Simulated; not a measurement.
## HRh (Fm-3m): vibrational entropy S against temperature, fitted and tested on a withheld row

System: HRh (Fm-3m), 1 H and 1 Rh in the cell. Cell as run: a = 2.821, b = 2.821, c = 2.821 Å, angles 60.0, 60.0, 60.0°, 2 atoms. From the study “Lattice dynamics of HRh (Fm-3m)”.

Method: DFT PBEsol, scalar-relativistic, plane waves, PAW; PAW set soft_1. Settings shared by all rows: cutoff 420 eV, 20×20×20 k-mesh, 4×4×4 q-mesh, Methfessel-Paxton occupations, smearing width 0.2 eV, PAW set soft 1. Some magnetic starts kept moments in single points, but the one carried on lost them, and the others were not relaxed, so the runs shown are non-magnetic; if the real compound is magnetic, its cell and modes can differ much. These are harmonic frequencies at zero temperature: anharmonic shifts, linewidths and thermal expansion are left out.

Harmonic thermodynamic functions per atom, from the density of states. Interpolated from a 4×4×4 q mesh.

The table, with one value held back:

| temperature (K) | vibrational entropy S (J/mol-atom/K) |
| --- | --- |
| 0 | 0.00 |
| 50 | 1.60 |
| 100 | 6.14 |
| 200 | 14.93 |
| 300 | 22.28 |
| 400 | 28.29 |
| 500 | 33.27 |
| 600 | ? |
| 700 | 41.13 |
| 800 | 44.32 |
| 900 | 47.17 |
| 1000 | 49.73 |

Q: What vibrational entropy S should the row at temperature = 600 K hold? Fit a suitable law to the other rows.

**Law.** At high temperature the harmonic entropy is S = 3R [ln(T/θ₀) + 1] + b/T², with kθ₀ the geometric mean of ħω, so S − 3R ln T is a straight line in 1/T² (3R = 24.943 J/(mol K), T in K). Only rows from 300 K up are used. In symbols, S − 3R ln T = c0 + c1 (10⁴/T²), with vibrational entropy S in J/mol-atom/K.

**Fit.** Least squares on 7 rows: the means are 0.0388556 for 10⁴/T² and -121.809 for S − 3R ln T; the sums about the means are Sxx = 0.00819644 and Sxy = 0.210019. So c1 = Sxy/Sxx = 25.6231 and c0 = -121.809 − c1 × 0.0388556 = -122.805.

| temperature (K) | 10⁴/T² | S − 3R ln T | computed | fit | computed − fit |
| --- | --- | --- | --- | --- | --- |
| 300 | 0.11111 | -119.9917 | 22.28 | 22.314 | -0.034 |
| 400 | 0.0625 | -121.1575 | 28.29 | 28.244 | 0.046 |
| 500 | 0.04 | -121.7435 | 33.27 | 33.233 | 0.037 |
| 700 | 0.020408 | -122.2762 | 41.13 | 41.124 | 0.006 |
| 800 | 0.015625 | -122.4169 | 44.32 | 44.332 | -0.012 |
| 900 | 0.012346 | -122.5049 | 47.17 | 47.186 | -0.016 |
| 1000 | 0.01 | -122.5729 | 49.73 | 49.754 | -0.024 |

The intercept is 3R (1 − ln θ₀), so θ₀ = exp(1 − c0/3R) = 374 K, or 260 cm⁻¹.

**Prediction.** At temperature = 600 K, 10⁴/T² = 0.027778, the fit gives S − 3R ln T = -122.0932, so the law predicts 37.468 J/mol-atom/K. The computed value is 37.49 J/mol-atom/K, 0.022 above the prediction (0.1 % of it). The row lies between fitted rows, so this is an interpolation.

Measured cost: 5.1 min on 4 threads of Intel Xeon Platinum 8375C at 2.90GHz (Ice Lake), shared host (DFPT phonons, PBEsol, HRh, 2 atoms, k-mesh 20×20×20, cutoff 420 eV, q-mesh 4×4×4).

[Hosts, paths, dates, database ids (printed as entryN), source tags and the programs' standing remarks are cut or masked in the printed files.]
